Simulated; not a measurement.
# EuZnGe: which magnetic order is lowest

A self-consistent run ends on one state, which hangs on the start. Several orders of EuZnGe are therefore started and their energies compared.

Method: PBEsol with U = 6 eV on Eu f; plane-wave spin-polarised DFT, collinear, default PAW files, self-consistent single point.

Most raw output is cut from this account.

In doubt: couplings from runs with rigid moments are approximate, which bears on exchange couplings and what follows from them.

### 1. The starting structure

Symmetry: Immm, No. 71, orthorhombic system. The conventional cell has a = 4.359 Å, b = 7.561 Å, c = 8.664 Å, α = 90.00°, β = 90.00°, γ = 90.00°. Nearest to Eu lie 6 Zn at 3.32 to 3.33 Å and 6 Ge at 3.32 Å. Nearest to Zn lie 2 Ge at 2.51 Å and 1 Zn at 2.53 Å and 6 Eu at 3.32 to 3.33 Å. Nearest to Ge lie 2 Zn at 2.51 Å and 1 Ge at 2.54 Å and 6 Eu at 3.32 Å. Farther neighbours are not listed.

### 2. Run 1 (ferro ++)

The first start has every moment pointing the same way.

Input file input.yaml:

```yaml
crystal:
  lattice:
    - [-2.179268, 3.780435, 4.332004]
    - [2.179268, -3.780435, 4.332004]
    - [2.179268, 3.780435, -4.332004]
  atoms:
    - { symbol: Eu, position: [0.750419, 0.750419, 0.0], spin: 7.0 }
    - { symbol: Eu, position: [0.249581, 0.249581, 0.0], spin: 7.0 }
    - { symbol: Zn, position: [0.332578, 0.0, 0.332578] }
    - { symbol: Zn, position: [0.667422, 0.0, 0.667422] }
    - { symbol: Ge, position: [0.832095, 0.5, 0.332095] }
    - { symbol: Ge, position: [0.167905, 0.5, 0.667905] }
magnetization:
  spin_polarized: true
kpoints:
  mp_grid: { grid: [12, 12, 12] }
hamiltonian:
  xc: pbesol
  hubbard:
    sites: [{ species: Eu, l: f, u_eff: 6.0 }]
    projectors: ortho-atomic
scf:
  occupations: { method: fermi_dirac, width: 0.1 }
  lower_state_search: "off"
checkpoint:
  write: ground.run
  compress: false
  write_wavefunctions: false
  write_every: 100000
```

Command:

```console
$ dft run input.yaml --threads 4 --pin off --max-ram 8192MiB --backend cpu --events-out ev --progress --plain --runs-dir out
```

Wall time 2.9 min (4 threads of Arm Neoverse V1, shared host); peak memory 3.6 GiB.

Site moment by atom:

```tsv
atom	site moment (μB)
Eu1	6.94
Eu2	6.94
Zn3	0.00
Zn4	0.00
Ge5	-0.03
Ge6	-0.03
```

The run ends ferromagnetic, with moments up to 6.94 μB.

### 3. Start 2: antiferro +−

Now an order with opposed moments, at the same cutoff and smearing.

input.yaml: that of step 2 with these lines changed.

```diff
@@ -7,3 +7,3 @@
     - { symbol: Eu, position: [0.750419, 0.750419, 0.0], spin: 7.0 }
-    - { symbol: Eu, position: [0.249581, 0.249581, 0.0], spin: 7.0 }
+    - { symbol: Eu, position: [0.249581, 0.249581, 0.0], spin: -7.0 }
     - { symbol: Zn, position: [0.332578, 0.0, 0.332578] }
```

It took 4.9 min on 4 threads; peak memory 3.8 GiB.

Site moment by atom:

```tsv
atom	site moment (μB)
Eu1	6.95
Eu2	-6.95
Zn3	0.00
Zn4	0.00
Ge5	0.00
Ge6	0.00
```

The run ends antiferromagnetic, with moments up to 6.95 μB, 0.0712 meV an atom below the first run in free energy.

### 4. Run 3 (antiferro q=(1/2,1/2,1/2) +−−+)

Wavevectors q are in fractions of the reciprocal vectors of the first cell as typed.

This order needs a doubled cell of 12 atoms.

input.yaml, the sections that differ from step 3:

```yaml
crystal:
  lattice:
    - [-4.358536, 7.56087, 8.664008]
    - [0.0, 0.0, 8.664008]
    - [0.0, 7.56087, 0.0]
  atoms:
    - { symbol: Eu, position: [0.0, 0.750419, 0.0], spin: 7.0 }
    - { symbol: Eu, position: [0.5, 0.750419, 0.0], spin: -7.0 }
    - { symbol: Eu, position: [0.0, 0.249581, 0.0], spin: -7.0 }
    - { symbol: Eu, position: [0.5, 0.249581, 0.0], spin: 7.0 }
    - { symbol: Zn, position: [0.0, 0.0, 0.332578] }
    - { symbol: Zn, position: [0.5, 0.0, 0.332578] }
    - { symbol: Zn, position: [0.0, 0.0, 0.667422] }
    - { symbol: Zn, position: [0.5, 0.0, 0.667422] }
    - { symbol: Ge, position: [0.0, 0.5, 0.332095] }
    - { symbol: Ge, position: [0.5, 0.5, 0.332095] }
    - { symbol: Ge, position: [0.5, 0.5, 0.667905] }
    - { symbol: Ge, position: [0.0, 0.5, 0.667905] }
kpoints:
  mp_grid: { grid: [6, 12, 12] }
# magnetization, hamiltonian, scf, checkpoint: as in step 3
```

Wall time 3.9 min (4 threads); peak memory 6.9 GiB.

Site moment by atom:

```tsv
atom	site moment (μB)
Eu1	6.94
Eu2	-6.94
Eu3	-6.94
Eu4	6.94
Zn5	0.00
Zn6	0.00
Zn7	0.00
Zn8	0.00
Ge9	0.00
Ge10	0.00
Ge11	0.00
Ge12	0.00
```

The run ends antiferromagnetic, with moments up to 6.94 μB, 0.894 meV an atom above the first run in free energy.

### 5. Order 4, typed as antiferro q=(0,0,1/2) +−+−

This order needs a doubled cell of 12 atoms.

This run holds the same structure in another cell (a 12.298 → 6.149 Å, b 8.664 → 6.149 Å, c 7.561 → 12.298 Å, α 90.0 → 138.5°, β 52.1 → 104.1°, γ 45.2 → 90.4°).

input.yaml, the sections that differ from step 4:

```yaml
crystal:
  lattice:
    - [-2.179268, 3.780435, 4.332004]
    - [2.179268, -3.780435, 4.332004]
    - [4.358536, 7.56087, -8.664008]
  atoms:
    - { symbol: Eu, position: [0.750419, 0.750419, 0.0], spin: 7.0 }
    - { symbol: Eu, position: [0.750419, 0.750419, 0.5], spin: -7.0 }
    - { symbol: Eu, position: [0.249581, 0.249581, 0.0], spin: 7.0 }
    - { symbol: Eu, position: [0.249581, 0.249581, 0.5], spin: -7.0 }
    - { symbol: Zn, position: [0.332578, 0.0, 0.166289] }
    - { symbol: Zn, position: [0.332578, 0.0, 0.666289] }
    - { symbol: Zn, position: [0.667422, 0.0, 0.333711] }
    - { symbol: Zn, position: [0.667422, 0.0, 0.833711] }
    - { symbol: Ge, position: [0.832095, 0.5, 0.1660475] }
    - { symbol: Ge, position: [0.832095, 0.5, 0.6660475] }
    - { symbol: Ge, position: [0.167905, 0.5, 0.3339525] }
    - { symbol: Ge, position: [0.167905, 0.5, 0.8339525] }
kpoints:
  mp_grid: { grid: [12, 12, 6] }
# magnetization, hamiltonian, scf, checkpoint: as in step 4
```

Wall time 22 s (4 threads); peak memory 3 GiB.

The program refused the input before any cycle.

The program's message: “Error: memory limit exceeded: the `scf loop` phase needs 8.57 GiB against the run's memory maximum of 8.00 GiB; largest carriers: wavefunctions 4.83 GiB, hubbard atomic tables 2.58 GiB, unmodelled-tai …”

The program's reason: memory limit exceeded: the `scf loop` phase needs 8.57 GiB against the run's memory maximum of 8.00 GiB.

### 6. Run 5 (antiferro q=(0,1/2,1/2) +−+−)

The cell is doubled to 12 atoms to hold this order.

This run holds the same structure in another cell (a 12.298 → 6.149 Å, b 8.664 → 12.298 Å, c 7.561 → 4.359 Å, α 90.0 → 69.2°, β 52.1 → 110.8°, γ 45.2 → 90.4°).

input.yaml, the sections that differ from step 5:

```yaml
crystal:
  lattice:
    - [-2.179268, 3.780435, 4.332004]
    - [4.358536, -7.56087, 8.664008]
    - [4.358536, 0.0, 0.0]
  atoms:
    - { symbol: Eu, position: [0.750419, 0.3752095, 0.0], spin: 7.0 }
    - { symbol: Eu, position: [0.750419, 0.8752095, 0.0], spin: -7.0 }
    - { symbol: Eu, position: [0.249581, 0.1247905, 0.0], spin: 7.0 }
    - { symbol: Eu, position: [0.249581, 0.6247905, 0.0], spin: -7.0 }
    - { symbol: Zn, position: [0.332578, 0.833711, 0.332578] }
    - { symbol: Zn, position: [0.332578, 0.333711, 0.332578] }
    - { symbol: Zn, position: [0.667422, 0.666289, 0.667422] }
    - { symbol: Zn, position: [0.667422, 0.166289, 0.667422] }
    - { symbol: Ge, position: [0.832095, 0.0839525, 0.332095] }
    - { symbol: Ge, position: [0.832095, 0.5839525, 0.332095] }
    - { symbol: Ge, position: [0.167905, 0.9160475, 0.667905] }
    - { symbol: Ge, position: [0.167905, 0.4160475, 0.667905] }
kpoints:
  mp_grid: { grid: [12, 6, 12] }
# magnetization, hamiltonian, scf, checkpoint: as in step 5
```

Wall time 23 s (4 threads); peak memory 3 GiB.

The input was rejected at the start.

The program's message: “Error: memory limit exceeded: the `scf loop` phase needs 8.54 GiB against the run's memory maximum of 8.00 GiB; largest carriers: wavefunctions 4.83 GiB, hubbard atomic tables 2.58 GiB, unmodelled-tai …”

The program's reason: memory limit exceeded: the `scf loop` phase needs 8.54 GiB against the run's memory maximum of 8.00 GiB.

### 7. Energies of the orders

Lowest of the starts tried; no proof of the ground state. Ranking, by row:

```tsv
typed order	final state	order kept	energy over the lowest (meV an atom)	energy (meV a magnetic atom)	largest moment (μB)	net moment (μB a cell)	atoms
antiferro +-	antiferromagnetic	yes	0	0	6.946	0	6
ferro ++	ferromagnetic	yes	0.071	0.214	6.938	14.2	6
antiferro q=(1/2,1/2,1/2) +--+	antiferromagnetic	yes	0.965	2.894	6.943	0	12
```

### 8. Do the couplings give these energies?

Couplings from a run on the lowest state (rigid moments), the nearest shells, then any above a tenth of the largest J:

```tsv
pair	distance (Å)	mean J (meV)	range within the shell (meV)
Eu–Eu	4.32	0.304	0
Eu–Eu	4.34	0.0777	0
Eu–Eu	4.36	0.0722	0.29
Eu–Eu	6.14	-0.404	0
Eu–Eu	6.15	0.0838	0.034
Eu–Eu	7.55	-0.0820	0
Eu–Eu	7.56	0.0541	0
Eu–Eu	8.66	0.0279	0
Eu–Eu	8.71	0.0528	0.073
```

With E = −Σ J e·e over ordered pairs, summed pair by pair out to 11.50 Å, the orders cost (meV a magnetic atom):

```tsv
typed order	self-consistent	from the couplings
antiferro +-	0.0	0.0
ferro ++	0.2	0.7
antiferro q=(1/2,1/2,1/2) +--+	2.9	2.9
```

### 9. Results

- lowest state found: antiferromagnetic (typed antiferro +−)
- largest site moment in that state: 6.95 μB
- net moment a cell in that state: 0 μB
- next state: ferromagnetic, 0.214 meV a magnetic atom higher

**Reading.** Of the runs that finished, the antiferromagnetic state from the start «antiferro +−» lies lowest, with moments up to 6.95 μB, 0.21 meV a magnetic atom below the next, a ferromagnetic state. The two lowest states lie so close that the mesh, the functional or spin–orbit coupling could swap them. The moments on Eu change by no more than 1 % between the orders, so they keep their size. A coupling run on the lowest state with moments reads a negative rotation (-0.34 meV a cell at q = (0.07, 0.07, -0.07) of its cell, a point of a coarse mesh), so another order, collinear or not, may lie lower; for orders in the ranking the self-consistent energies outweigh this reading. The couplings rank the orders as the self-consistent runs do; the largest miss is 0.520 meV, on an order at 0.214 meV. Not in the ranking, since the run did not finish: «antiferro q=(0,0,1/2) +−+−» and «antiferro q=(0,1/2,1/2) +−+−». These are free energies at a smearing of 0.1 eV; extrapolated to zero width the step to the next state is 1.69 meV a magnetic atom.

What this leaves open: Only free energies at a smearing of 0.1 eV are compared; with states at the Fermi level the differences shift at zero width. Only 3 distinct collinear end states were compared; further patterns, canted and longer-period orders are not in the ranking. The cell is a computed entry of a database, at its computed volume; whether it is the phase that this substance takes at low temperature was not checked, so the results belong to this structure alone. The program's own search for lower states was off in the run that this rests on. The 4f shell is half filled, so it carries no orbital moment to first order.

[Logs and program files are shortened in this print: banners, set-up blocks, solver, clock and traceback lines can be left out without a mark of their own.]

[Logs are printed without paths, hosts, clocks, repeated set-up lines and the standing remarks that a program may print on its own settings, such as how far it seeks lower states.]

[Hosts, paths, dates, database ids (printed as entryN), source tags and the programs' standing remarks are cut or masked in the printed files.]

[Where a cell is said to come from a database of computed structures, the database is the Materials Project.]
